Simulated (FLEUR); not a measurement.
**ErZn: which magnetic order is lowest**

Aim: find out whether ErZn carries moments, and which collinear order costs least.

Calculated with FLEUR MaX-R8.1; PBE with U = 8.2 eV, J = 0.7 eV on Er f; all-electron FLAPW, Dirac cores, scalar-relativistic bands.

Report form: the programs' logs are mostly left out.

## 1. The structure

It takes space group Pm-3m (No. 221, cubic). Conventional cell: a = 3.508 Å, b = 3.508 Å, c = 3.508 Å, α = 90.00°, β = 90.00°, γ = 90.00°. Er has 8 Zn at 3.04 Å nearest. Nearest to Zn lie 8 Er at 3.04 Å. Farther neighbours are not listed.

The cell comes from a database of computed structures and need not be the stable phase.

## 2. Run 1 (ferro +)

The parallel start comes first: it shows whether parallel moments hold. The U counters the self-interaction that shrinks the moments of a localised shell.

The file n_mmp_mat seeds the f occupations with whole cubic orbitals by Hund's first rule, so that the U acts from the first pass. inpgen writes inp.xml from crystal.txt; cutoffs, mixing, functional, smearing and local orbitals are then set in the file. The k list default-1 (kpts.xml, not shown) is a Γ-centred 6×6×6 mesh; where the ranks do not divide the number of points, some are split in two of half the weight.

inp.xml

```
<?xml version="1.0" encoding="UTF-8" standalone="no"?>
<fleurInput fleurInputVersion="0.39">
   <comment>
      ErZn
   </comment>
   <calculationSetup>
      <cutoffs Kmax="3.6" Gmax="10.8" GmaxXC="10.8" numbands="0"/>
      <scfLoop itmax="130" minDistance="0.0001" maxIterBroyd="15" imix="Anderson" alpha="0.05" precondParam="0.0" spinf="2.0" sdNocoIR="T"/>
      <coreElectrons ctail="T" frcor="F" kcrel="0" coretail_lmax="0"/>
      <xcFunctional name="pbe" relativisticCorrections="F"/>
      <magnetism jspins="2"/>
      <soc l_soc="F" theta="0.0" phi="0.0" spav="F"/>
      <expertModes spex="0" secvar="F"/>
      <geometryOptimization l_f="F" forcealpha="1.0" forcemix="BFGS" epsdisp="0.00001" epsforce="0.00001"/>
      <ldaU l_linMix="F" mixParam="0.05" spinf="1.0"/>
   </calculationSetup>
   <cell>
      <bzIntegration valenceElectrons="34.0" mode="hist" fermiSmearingEnergy="0.00183747">
         <kPointListSelection listName="default-1"/>
         <xi:include xmlns:xi="http://www.w3.org/2001/XInclude" href="kpts.xml"> </xi:include>
      </bzIntegration>
      <xi:include xmlns:xi="http://www.w3.org/2001/XInclude" href="sym.xml"> </xi:include>
      <bulkLattice scale="1.0">
         <bravaisMatrix>
            <row-1>    6.6289670977444501     0.0000000000000000     0.0000000000000000</row-1>
            <row-2>    0.0000000000000000     6.6289670977444501     0.0000000000000000</row-2>
            <row-3>    0.0000000000000000     0.0000000000000000     6.6289670977444501</row-3>
         </bravaisMatrix>
      </bulkLattice>
   </cell>
   <atomSpecies>
      <species name="Erbium (Er3.000" element="Er" atomicNumber="68">
         <mtSphere radius="2.8" gridPoints="925" logIncrement="0.014"/>
         <atomicCutoffs lmax="10" lnonsphr="8"/>
         <electronConfig flipSpins="F">
            <coreConfig>(1s1/2) (2s1/2) (2p1/2) (2p3/2) (3s1/2) (3p1/2) (3p3/2) (4s1/2) (3d3/2) (3d5/2) (4p1/2) (4p3/2) (4d3/2) (4d5/2)</coreConfig>
            <valenceConfig>(5s1/2) (5p1/2) (5p3/2) (6s1/2) (4f5/2) (4f7/2)</valenceConfig>
            <stateOccupation state="(4f5/2)" spinUp="3.0" spinDown="2.1428571428571"/>
            <stateOccupation state="(4f7/2)" spinUp="4.0" spinDown="2.8571428571429"/>
         </electronConfig>
         <energyParameters s="6" p="6" d="5" f="4"/>
         <ldaU l="3" U="8.2" J="0.7" l_amf="F"/>
         <lo type="SCLO" l="0" n="5" eDeriv="0"/>
         <lo type="SCLO" l="1" n="5" eDeriv="0"/>
      </species>
      <species name="Zinc (Zn)" element="Zn" atomicNumber="30">
         <mtSphere radius="2.8" gridPoints="925" logIncrement="0.014"/>
         <atomicCutoffs lmax="10" lnonsphr="8"/>
         <electronConfig flipSpins="F">
            <coreConfig>(1s1/2) (2s1/2) (2p1/2) (2p3/2) (3s1/2) (3p1/2) (3p3/2)</coreConfig>
            <valenceConfig>(4s1/2) (3d3/2) (3d5/2)</valenceConfig>
         </electronConfig>
         <energyParameters s="4" p="4" d="3" f="4"/>
      </species>
   </atomSpecies>
   <atomGroups>
      <atomGroup species="Erbium (Er3.000">
         <relPos label="                   1">.0000000000 .0000000000 .0000000000</relPos>
         <force calculate="T" relaxXYZ="TTT"/>
      </atomGroup>
      <atomGroup species="Zinc (Zn)">
         <relPos label="                   2">1.000/2.000 1.000/2.000 1.000/2.000</relPos>
         <force calculate="T" relaxXYZ="TTT"/>
      </atomGroup>
   </atomGroups>
   <output dos="F" band="F" slice="F">
      <bandDOS minEnergy="-.5*Htr" maxEnergy="0.5*Htr" sigma="0.015" storeEVData="T"/>
      <plotting iplot="0" polar="F">
         <plot TwoD="T" vec1="  1.0  0.0  0.0" vec2="  0.0  1.0  0.0" vec3="  0.0  0.0  1.0" zero="  0.0  0.0  0.0" file="plot"/>
      </plotting>
      <moessbauerParams electricFieldGradient="F" isomerShift="F" coreHyperfine="F" valenceHyperfine="F"/>
   </output>
</fleurInput>
```

crystal.txt

```
ErZn
&input film=F cartesian=F /
3.50789832000  0.00000000000  0.00000000000
0.00000000000  3.50789832000  0.00000000000
0.00000000000  0.00000000000  3.50789832000
1.8897261246
1.0 1.0 1.0

2
68 0.00000000000  0.00000000000  0.00000000000 : 3.000
30 0.50000000000  0.50000000000  0.50000000000

&kpt div1=6 div2=6 div3=6 gamma=T /
```

Started as:

```console
> OMP_NUM_THREADS=1 inpgen -f crystal.txt > inpgen.log  # inp.xml is then edited as shown
> OMP_NUM_THREADS=1 mpirun -n 4 fleur_MPI > fleur.log
```

Wall time 19 s (4 MPI ranks of Intel Xeon Platinum 8375C at 2.90GHz (Ice Lake), shared host); peak memory 0.29 GiB.

Read from the output:

```
free energy                                                       : -405336.8119 eV
program's band gap on this mesh (in a metal only a level spacing) : 0.004307 eV
magnetization                                                     : 3.435 μB
final state                                                       : ferromagnetic
largest moment                                                    : 3.229 μB
```

After 26 cycles the largest moment stands at 3.23 μB.

## 3. Start 2: antiferro q=(0,1/2,1/2) +-

Reversing part of the moments tests the sign of the couplings between them.

This order needs a doubled cell of 4 atoms. The mesh is halved along the doubled vector, so that both cells sample the same points. The k list default-1 (kpts.xml, not shown) is a Γ-centred 6×3×6 mesh.

inp.xml, as its differences from that of step 2:

```diff
@@ -17,3 +17,3 @@
    <cell>
-      <bzIntegration valenceElectrons="34.0" mode="hist" fermiSmearingEnergy="0.00183747">
+      <bzIntegration valenceElectrons="68.0" mode="hist" fermiSmearingEnergy="0.00183747">
          <kPointListSelection listName="default-1"/>
@@ -25,4 +25,4 @@
             <row-1>    6.6289670977444501     0.0000000000000000     0.0000000000000000</row-1>
-            <row-2>    0.0000000000000000     6.6289670977444501     0.0000000000000000</row-2>
-            <row-3>    0.0000000000000000     0.0000000000000000     6.6289670977444501</row-3>
+            <row-2>    0.0000000000000000    13.2579341954889003     0.0000000000000000</row-2>
+            <row-3>    0.0000000000000000     6.6289670977444501     6.6289670977444501</row-3>
          </bravaisMatrix>
@@ -39,2 +39,16 @@
             <stateOccupation state="(4f7/2)" spinUp="4.0" spinDown="2.8571428571429"/>
+         </electronConfig>
+         <energyParameters s="6" p="6" d="5" f="4"/>
+         <ldaU l="3" U="8.2" J="0.7" l_amf="F"/>
+         <lo type="SCLO" l="0" n="5" eDeriv="0"/>
+         <lo type="SCLO" l="1" n="5" eDeriv="0"/>
+      </species>
+      <species name="Erbium (Er-3.000" element="Er" atomicNumber="68">
+         <mtSphere radius="2.8" gridPoints="925" logIncrement="0.014"/>
+         <atomicCutoffs lmax="10" lnonsphr="8"/>
+         <electronConfig flipSpins="F">
+            <coreConfig>(1s1/2) (2s1/2) (2p1/2) (2p3/2) (3s1/2) (3p1/2) (3p3/2) (4s1/2) (3d3/2) (3d5/2) (4p1/2) (4p3/2) (4d3/2) (4d5/2)</coreConfig>
+            <valenceConfig>(5s1/2) (5p1/2) (5p3/2) (6s1/2) (4f5/2) (4f7/2)</valenceConfig>
+            <stateOccupation state="(4f5/2)" spinUp="2.1428571428571" spinDown="3.0"/>
+            <stateOccupation state="(4f7/2)" spinUp="2.8571428571429" spinDown="4.0"/>
          </electronConfig>
@@ -60,4 +74,9 @@
       </atomGroup>
+      <atomGroup species="Erbium (Er-3.000">
+         <relPos label="                   2">.0000000000 1.000/2.000 .0000000000</relPos>
+         <force calculate="T" relaxXYZ="TTT"/>
+      </atomGroup>
       <atomGroup species="Zinc (Zn)">
-         <relPos label="                   2">1.000/2.000 1.000/2.000 1.000/2.000</relPos>
+         <relPos label="                   3">1.000/2.000 .0000000000 1.000/2.000</relPos>
+         <relPos label="                   4">1.000/2.000 1.000/2.000 1.000/2.000</relPos>
          <force calculate="T" relaxXYZ="TTT"/>
```

crystal.txt

```
ErZn
&input film=F cartesian=F /
3.50789832000  0.00000000000  0.00000000000
0.00000000000  7.01579664000  0.00000000000
0.00000000000  3.50789832000  3.50789832000
1.8897261246
1.0 1.0 1.0

4
68 0.00000000000  0.00000000000  0.00000000000 : 3.000
68 0.00000000000  0.50000000000  0.00000000000 : -3.000
30 0.50000000000  0.00000000000  0.50000000000
30 0.50000000000  0.50000000000  0.50000000000

&kpt div1=6 div2=3 div3=6 gamma=T /
```

Run time: 68 s. Hardware: 4 MPI ranks; peak memory 0.45 GiB.

Spin moment in the muffin-tin sphere by atom:

```
atom  spin moment in the muffin-tin sphere (μB)
 Er1                                       3.09
 Er2                                      -3.09
 Zn3                                       0.00
 Zn4                                       0.00
```

Read from the output:

```yaml
free_energy: -810673.5710 eV
program_s_band_gap_on_this_mesh_in_a_metal_only_a_level_spacing: 1.22e-6 eV
magnetization: 0 μB
final_state: antiferromagnetic
```

It lies 26.4 meV a seeded atom over the first start, and its largest moment is 3.09 μB against 3.23 μB.

## 4. Order 3, typed as antiferro q=(0,0,1/2) +-

The cell is doubled to 4 atoms to hold this order. The mesh is halved along the doubled vector, so that both cells sample the same points. The k list default-1 (kpts.xml, not shown) is a Γ-centred 6×6×3 mesh.

inp.xml, as its differences from that of step 3:

```diff
@@ -25,4 +25,4 @@
             <row-1>    6.6289670977444501     0.0000000000000000     0.0000000000000000</row-1>
-            <row-2>    0.0000000000000000    13.2579341954889003     0.0000000000000000</row-2>
-            <row-3>    0.0000000000000000     6.6289670977444501     6.6289670977444501</row-3>
+            <row-2>    0.0000000000000000     6.6289670977444501     0.0000000000000000</row-2>
+            <row-3>    0.0000000000000000     0.0000000000000000    13.2579341954889003</row-3>
          </bravaisMatrix>
@@ -75,3 +75,3 @@
       <atomGroup species="Erbium (Er-3.000">
-         <relPos label="                   2">.0000000000 1.000/2.000 .0000000000</relPos>
+         <relPos label="                   2">.0000000000 .0000000000 1.000/2.000</relPos>
          <force calculate="T" relaxXYZ="TTT"/>
@@ -79,4 +79,4 @@
       <atomGroup species="Zinc (Zn)">
-         <relPos label="                   3">1.000/2.000 .0000000000 1.000/2.000</relPos>
-         <relPos label="                   4">1.000/2.000 1.000/2.000 1.000/2.000</relPos>
+         <relPos label="                   3">1.000/2.000 1.000/2.000 1.000/4.000</relPos>
+         <relPos label="                   4">1.000/2.000 1.000/2.000 -1.000/4.000</relPos>
          <force calculate="T" relaxXYZ="TTT"/>
```

crystal.txt

```
ErZn
&input film=F cartesian=F /
3.50789832000  0.00000000000  0.00000000000
0.00000000000  3.50789832000  0.00000000000
0.00000000000  0.00000000000  7.01579664000
1.8897261246
1.0 1.0 1.0

4
68 0.00000000000  0.00000000000  0.00000000000 : 3.000
68 0.00000000000  0.00000000000  0.50000000000 : -3.000
30 0.50000000000  0.50000000000  0.25000000000
30 0.50000000000  0.50000000000  0.75000000000

&kpt div1=6 div2=6 div3=3 gamma=T /
```

The job ended after 54 s (4 MPI ranks; peak memory 0.4 GiB).

Spin moment in the muffin-tin sphere by atom:

```
atom  spin moment in the muffin-tin sphere (μB)
 Er1                                       3.16
 Er2                                      -3.16
 Zn3                                       0.00
 Zn4                                       0.00
```

Read from the output:

```
free energy                                                       : -810673.5967 eV
program's band gap on this mesh (in a metal only a level spacing) : 1.58e-4 eV
magnetization                                                     : 0 μB
final state                                                       : antiferromagnetic
```

It lies 13.5 meV a seeded atom over the first start, and its largest moment is 3.16 μB against 3.23 μB.

## 5. A faulty input

An input with a fault is tried, to see how the program answers.

inp.xml, as its differences from that of step 2:

```diff
@@ -6,4 +6,4 @@
    <calculationSetup>
-      <cutoffs Kmax="3.6" Gmax="10.8" GmaxXC="10.8" numbands="0"/>
-      <scfLoop itmax="130" minDistance="0.0001" maxIterBroyd="15" imix="Anderson" alpha="0.05" precondParam="0.0" spinf="2.0" sdNocoIR="T"/>
+      <cutoffs kmax="3.6" Gmax="10.8" GmaxXC="10.8" numbands="0"/>
+      <scfLoop itmax="50" minDistance="0.0001" maxIterBroyd="15" imix="Anderson" alpha="0.05" precondParam="0.0" spinf="2.0" sdNocoIR="T"/>
       <coreElectrons ctail="T" frcor="F" kcrel="0" coretail_lmax="0"/>
```

crystal.txt is that of step 2.

Run time: 2.7 s. Hardware: 4 MPI ranks; peak memory 0.12 GiB.

The program refused the input before any cycle.

The program's message: “XML document cannot be validated against Schema.”

The fault in the input: a misspelt attribute.

The schema is strict about names and their case: Kmax.

## 6. The states side by side

Free energies are divided by the number of seeded atoms, so that cells of unlike size compare. Wavevectors q in the names are fractions of the primitive cell's reciprocal vectors.

Orders:

```
                     start        final state  typed order kept  energy over the lowest (meV a seeded atom)  largest sphere moment (μB)  net moment (μB a primitive cell)  mesh matched  CPU time (s)
                   ferro +      ferromagnetic               yes                                           0                       3.229                             3.435           yes         75.31
antiferro q=(0,1/2,1/2) +-  antiferromagnetic               yes                                       26.37                       3.094                                 0           yes         270.5
  antiferro q=(0,0,1/2) +-  antiferromagnetic               yes                                       13.55                       3.162                           8.68e-5           yes         215.7
```

## 7. Spin–orbit coupling, moments along [001]

Spin–orbit coupling ties the spins to the lattice and lets orbital moments form.

A new self-consistent run of the start ferro +, with the moments along z. Here n_mmp_mat seeds f states of whole m by Hund's three rules. The k list default-1 (kpts.xml, not shown) is a Γ-centred 6×6×6 mesh.

inp.xml, as its differences from that of step 2:

```diff
@@ -6,3 +6,3 @@
    <calculationSetup>
-      <cutoffs Kmax="3.6" Gmax="10.8" GmaxXC="10.8" numbands="0"/>
+      <cutoffs Kmax="3.6" Gmax="10.8" GmaxXC="10.8" numbands="74"/>
       <scfLoop itmax="130" minDistance="0.0001" maxIterBroyd="15" imix="Anderson" alpha="0.05" precondParam="0.0" spinf="2.0" sdNocoIR="T"/>
@@ -11,3 +11,3 @@
       <magnetism jspins="2"/>
-      <soc l_soc="F" theta="0.0" phi="0.0" spav="F"/>
+      <soc l_soc="T" theta="0.0" phi="0.0" spav="F"/>
       <expertModes spex="0" secvar="F"/>
```

crystal.txt, as its differences from that of step 2:

```diff
@@ -12,2 +12,3 @@
 
+&soc 0.0000000 0.0000000 /
 &kpt div1=6 div2=6 div3=6 gamma=T /
```

Elapsed: 1.9 min, on 4 MPI ranks; peak memory 0.37 GiB.

Read from the output:

| Quantity | Value |
| --- | --- |
| free energy | -405339.1190 eV |
| program's band gap on this mesh (in a metal only a level spacing) | 0 eV |
| magnetization | 3.341 μB |
| final state | ferromagnetic |
| largest moment | 3.171 μB |
| orbital moment along the spin | 5.941 μB |

Orbital moment in the sphere, along the spin axis by atom:

```
atom  orbital moment in the sphere, along the spin axis (μB)
 Er1                                                    5.94
 Zn2                                                    0.00
```

## 8. Outcome

| Property | Result |
| --- | --- |
| lowest state found | ferromagnetic (typed ferro +) |
| largest site spin moment | 3.23 μB |
| next finished state | antiferromagnetic, 13.5 meV a seeded atom higher |
| orbital moment on the atom of largest spin, along its spin (spin–orbit run) | 5.94 μB |
| spin plus orbital moment | Er 9.11 μB |

In words: The lowest state found is ferromagnetic, reached from the start ferro +, with moments up to 3.23 μB. The next finished state costs 14 meV a seeded atom. The orbital moment is parallel to the spin, as Hund's third rule has it for a shell over half filled. The f shell was seeded by Hund's rules, so the run need not end in the lowest state; crystal-field states that mix several m can carry less. Only 3 starts were tried; other patterns of signs, canted and longer-period orders were not. Open f shells have many stationary orbital fillings, so the state need not be the lowest, and spin-only moments miss the orbital part.

[Logs and program files are shortened in this print: banners, set-up blocks, solver, clock and traceback lines can be left out without a mark of their own.]

[Logs are printed without paths, hosts, clocks, repeated set-up lines and the standing remarks that a program may print on its own settings, such as how far it seeks lower states.]

[Hosts, paths, dates, database ids (printed as entryN), source tags and the programs' standing remarks are cut or masked in the printed files.]

[Where a cell is said to come from a database of computed structures, the database is the Materials Project.]
